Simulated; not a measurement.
# A failed many-body run on Bi2Te2Se (R-3m)

A first try at the G0W0 gap of Bi2Te2Se (R-3m), what the program said, and an input that works.

Calculated with an electronic-structure code; G0W0 on r2SCAN, plane waves, PAW.

### Step 1. Starting point

Symmetry: R-3m, No. 166, trigonal system. The conventional cell has a = 4.307 Å, b = 4.307 Å, c = 29.995 Å, α = 90.00°, β = 90.00°, γ = 120.00°. Bi has 3 Te at 3.04 Å and 3 Se at 3.08 Å nearest. Nearest to Te lie 3 Bi at 3.04 Å. Nearest to Se lie 6 Bi at 3.08 Å. Farther neighbours and most contacts between anions are not listed.

Geometry: measured lattice cell, ions relaxed with r2SCAN; the structure entry is the Materials Project's. The runs that relaxed it are not among those shown. Spin-orbit coupling is left out unless a step names it. The default PAW set here is soft_2. Its files were made with PBE.

### Step 2. First try

input.yaml

```yaml
crystal:
  lattice:
    - [2.15335, 1.243237, 9.998467]
    - [-2.15335, 1.243237, 9.998467]
    - [0.0, -2.486474, 9.998467]
  atoms:
    - { symbol: Bi, position: [0.6058320132, 0.6058320132, 0.6058320132] }
    - { symbol: Bi, position: [0.3941679868, 0.3941679868, 0.3941679868] }
    - { symbol: Te, position: [0.2144078156, 0.2144078156, 0.2144078156] }
    - { symbol: Te, position: [0.7855921844, 0.7855921844, 0.7855921844] }
    - { symbol: Se, position: [0.0, 0.0, 0.0] }
kpoints:
  mp_grid: { grid: [4, 4, 4] }
hamiltonian:
  xc: r2scan
scf:
  occupations: { method: fixed }
gw:
  n_empty_bands: 169
  ecut_chi: 3000
  qp_bands: [v2, c2]
  qp_kpoints: band_edges
  screening: { model: contour_deformation }
  ecutfock_ratio: 1
```

Command:

```sh
dft run input.yaml --threads 3 --pin off --max-ram 92160MiB --backend cuda --events-out ev --progress --plain --runs-dir out --devices 1 --max-vram 13GiB  # rebuilt from the run's record
```

Numbers of over 12 decimals in the logs are rounded to 6 here.

The program printed:

```text
Error: inconsistent input (gw.ecut_chi, gw.ecutfock_ratio, basis.ecutwfc): ecut_chi = 3000.000 eV exceeds the pair-density box cutoff, ecutfock_ratio times the 500.000 eV up to which the run holds plane waves, 500.000 eV; raise gw.ecutfock_ratio or lower gw.ecut_chi
```

Elapsed: 0.18 s, on 3 threads of AMD EPYC 7R13 (Zen 3), shared host; peak memory 0.12 GiB.

**Diagnosis.**

The input was rejected at the start.

The program's message: “Error: inconsistent input (gw.ecut_chi, gw.ecutfock_ratio, basis.ecutwfc): ecut_chi = 3000.000 eV exceeds the pair-density box cutoff, ecutfock_ratio times the 500.000 eV up to which the run holds pla …”

The fault: screening cutoff above the basis. The screening basis can't pass the cutoff that the input grants to pair densities.

### Step 3. A better input

Now the one-shot GW correction: screening in the RPA, then the self-energy of the levels asked for.

Changes to input.yaml since step 2:

```diff
@@ -18,4 +18,4 @@
 gw:
-  n_empty_bands: 169
-  ecut_chi: 3000
+  n_empty_bands: 156
+  ecut_chi: 57
   qp_bands: [v2, c2]
@@ -23,2 +23 @@
   screening: { model: contour_deformation }
-  ecutfock_ratio: 1
```

The program printed:

```text
GPUs: using 1 of 1 available (devices: 1).
[...]
device memory: the entry about to start is reckoned to put 4.5 GiB on a device that reports 40.8 GiB free (of which the cap on the GPU budget leaves the run 13.0 GiB)
GPU FFT provider: cuFFT
GPU libraries: cuBLAS 13.8.2, cuFFT 12.4.0, cuSOLVER 12.3.4
Crystal: 5 atoms, lattice volume = 160.603 Å³
Basis set: ecut = 500 eV, 4087 PW (Γ), exchange–correlation on 320×320×320 points (64 copies of the dense FFT grid, shifted against one another)
Bands: 47, of which v1, the nominal top of the filled ones, is band 39 counted from 1 (38 counted from 0)
Symmetry: 12 space group operations
[...]
k-points: 13 of 64
[...]
GPU buffer pool allocated for 512000 grid points (all kernels)
GPU transforms: local potential: pruned to the plane-wave sphere, on 75×75×75; band sums: pruned to the plane-wave sphere, on 80×80×80
[...]
0    41     10.0919    -9.9265    -2.7261   -13.0424  0.7770    10.4366    10.4817  root ?
     2    38      7.8397   -16.1005     1.7196   -14.5422  0.7526     8.0005     8.0009  root
     2    39      8.4107   -15.4337     1.0665   -14.5394  0.7668     8.5828     8.5829  root
     2    40     10.0003    -9.5354    -2.8186   -12.6007  0.7869    10.2475    10.2469  root
     2    41     10.6982    -9.8222    -2.8565   -13.0706  0.7753    11.0456    11.0901  root
     4    38      7.9367   -15.4779     1.3180   -14.3209  0.7553     8.0972     8.0977  root
[...]
4    40     10.8304    -9.9207    -2.9491   -13.1829  0.7731    11.1499    11.1435  root ?
[...]
7    41     10.2425   -10.0110    -2.7835   -13.1878  0.7724    10.5948    10.6358  root ?
     8    38      7.9807   -16.0960     1.6579   -14.6114  0.7545     8.1535     8.1539  root
     8    39      8.7176   -15.6849     0.9949   -14.9031  0.7688     8.9304     8.9306  root
     8    40      9.9646    -9.8113    -2.8001   -12.8793  0.7850    10.2335    10.2325  root
     8    41     10.6731   -10.0594    -2.8845   -13.3516  0.7728    11.0460    11.0808  root
[key lines of the parts left out:]
SCF converged after 7 iterations
Free energy (F): -44291.542996 eV
Fermi energy:    9.056196 eV
```

The job ended after 32 s (1 × NVIDIA H100 80GB HBM3 (shared by 6 runs) with 3 threads; peak memory 2.7 GiB).

This step gave:

```yaml
bands_summed: 195
rpa_eps_infinity_on_this_mesh_eigenvalues: 24.48, 24.48, 32.26
plane_waves_in_the_screening_matrix: 169
q_points_in_the_mesh: 64
g0w0_gap_on_the_mesh: 0.3608 eV
k_of_the_valence_top: 0, 0, 0
k_of_the_conduction_bottom: 0, 0, 0
starting_gap_on_the_mesh: 0.3518 eV
z_at_the_valence_top: 0.7726
z_at_the_conduction_bottom: 0.7890
least_direct_g0w0_gap_on_the_computed_points: 0.3608 eV
```

The gap on the mesh goes from 0.35 eV to 0.36 eV, a correction of +0.01 eV. Between the two edge states, bare exchange in place of the xc potential would open the gap by 3.14 eV, and correlation takes back 3.13 eV.

### Step 4. Summary of results

| Item | Value |
| --- | --- |
| first try | refused after 0.18 s |
| better run | G0W0 gap on the mesh 0.36 eV (4×4×4 mesh, 156 empty bands, screening to 57 eV) |

**Reading.** The second run differs in: empty bands, screening cutoff (eV) and ecutfock ratio. Bands and cutoff are finite, so the gap is not at the basis limit. The miss can reach some tenths of an eV and take either sign; the mesh is an error of its own. The RPA ε∞ on this mesh reaches over 25; with a narrow direct gap a coarse mesh can overstate it, and the correction is then too small. The many-body steps are scalar-relativistic: spin-orbit coupling is not in them.

[Paths, hosts, dates, memory and timing lines, banners, echoed tables and standing remarks are left out of the program output.]

[Logs are printed without paths, hosts, clocks, repeated set-up lines and the standing remarks that a program may print on its own settings, such as how far it seeks lower states.]

[Runs of the session that timed out or met a known fault of the program may be left out.]

[Cells called generated may have been cut or substituted from an entry of the Crystallography Open Database or the Materials Project.]

[Hosts, paths, dates, database ids (printed as entryN), source tags and the programs' standing remarks are cut or masked in the printed files.]
